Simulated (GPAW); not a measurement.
An input for GPAW 26.7.0 (AlN (P6_3mc)):

```python
import json
import numpy as np
from gpaw.mpi import world
from gpaw import GPAW

calc = GPAW('gs.gpw').fixed_density(kpts={'size': (9, 9, 6), 'gamma': True},
    nbands=56,
    convergence={'bands': 48},
    txt='nscf.txt')
calc.write('full.gpw', mode='all')
res = {}
kpts = calc.get_ibz_k_points()
res['kpts'] = kpts
res['eigenvalues'] = [calc.get_eigenvalues(kpt=k) for k in range(len(kpts))]
res['n_electrons'] = calc.get_number_of_electrons()

if world.rank == 0:
    with open('result.json', 'w') as f:
        json.dump(res, f, default=lambda x: x.tolist())
```

The database entry behind the starting cell differs from later determinations by our own check (inner coordinate u about 0.002 short), so it need not match the best structure at ambient conditions.

```sh
mpirun -n 8 gpaw python run.py
```

The stored states that it reads are on a 9×9×6 mesh. It takes space group P6_3mc (No. 186, hexagonal). Conventional cell: a = 3.113 Å, b = 3.113 Å, c = 4.981 Å, α = 90.00°, β = 90.00°, γ = 120.00°. Al has 4 N at 1.89 Å nearest. Nearest to N lie 4 Al at 1.89 Å. Farther neighbours and most contacts between anions are not listed.

Estimate wall time and host memory on 8 MPI ranks of Intel Xeon Platinum 8559C (Emerald Rapids), shared host.

It took 16 s; on shared hardware allow 8 s to 32 s. Peak host memory was 1.4 GiB.

[Paths, hosts, dates, memory and timing lines, banners, echoed tables and standing remarks are left out of the program output.]

[Logs are printed without paths, hosts, clocks, repeated set-up lines and the standing remarks that a program may print on its own settings, such as how far it seeks lower states.]

[Runs of the session that timed out or met a known fault of the program may be left out.]

[Hosts, paths, dates, database ids (printed as entryN), source tags and the programs' standing remarks are cut or masked in the printed files.]
